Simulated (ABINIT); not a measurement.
PbSe (Clausthalite), treated twice.

```xyz
2
Lattice="0.0000 3.0607 3.0607 3.0606 0.0000 3.0606 3.0606 3.0606 0.0000" Properties=species:S:1:pos:R:3 pbc="T T T"
Pb    0.0000    0.0000    0.0000
Se    3.0606    3.0607    3.0606
```

The cell and positions come from the Crystallography Open Database and are kept as given unless a step says otherwise. Spin-orbit coupling is left out unless a run names it.

The first (ABINIT, G0W0 on PBE, norm-conserving files, 4×4×4 mesh, 153 bands, screening to 152.4 eV, Godby-Needs plasmon pole) moved the gap on the mesh from 0.30 eV to 0.34 eV.

Q: What gap does the second give (ABINIT, G0W0 on PBE, norm-conserving files, 4×4×4 mesh, 447 bands, screening to 283 eV, Godby-Needs plasmon pole)?

0.46 eV, that is +0.12 eV from the first. More bands and a higher cutoff deepen the correlation part, unequally for the two edges.

In the G0W0 run levels were corrected at 2 k points alone, so a gap called «on the mesh» is the least over those, and an edge elsewhere would be missed.

The 4×4×4 mesh is coarse for this cell, which bears on the long-range parts of exchange and screening.

Wall times in the study that this comes from, which may hold more runs than are used here (ABINIT, PBE, PbSe, 2 atoms, cutoff 48 Ha), all on 8 MPI ranks of Intel Xeon Platinum 8488C (Sapphire Rapids), shared host:

| run | k-mesh | bands | screening cutoff | frequencies | wall time |
| --- | --- | --- | --- | --- | --- |
| SCF | 6×6×6 | – | – | – | 19 s |
| states at fixed density | 4×4×4 | 1170 | – | – | 22 min |
| screening | 4×4×4 | 153 | 5.6 Ha | plasmon pole | 64 s |
| G0W0 self-energy | 4×4×4 | 153 | 5.6 Ha | plasmon pole | 12 s |
| screening | 4×4×4 | 447 | 10.4 Ha | plasmon pole | 7.9 min |
| G0W0 self-energy | 4×4×4 | 447 | 10.4 Ha | plasmon pole | 1.8 min |

Each time is that of one step. Some steps read the files of earlier runs, which need not all be listed here.

[Paths, hosts, dates, memory and timing lines, banners, echoed tables and standing remarks are left out of the program output.]

[Logs are printed without paths, hosts, clocks, repeated set-up lines and the standing remarks that a program may print on its own settings, such as how far it seeks lower states.]

[Runs of the session that timed out or met a known fault of the program may be left out.]

[Hosts, paths, dates, database ids (printed as entryN), source tags and the programs' standing remarks are cut or masked in the printed files.]

[G0W0 gaps are taken among the corrected bands and points alone; a level outside them can change the order at an edge.]

[Where the unnamed code stands beside ABINIT at settings called matched, ABINIT's density can come from a denser mesh and the files from another edition; pairs whose starting gaps differed by over 0.03 eV were left out, so agreement reads better than it is.]
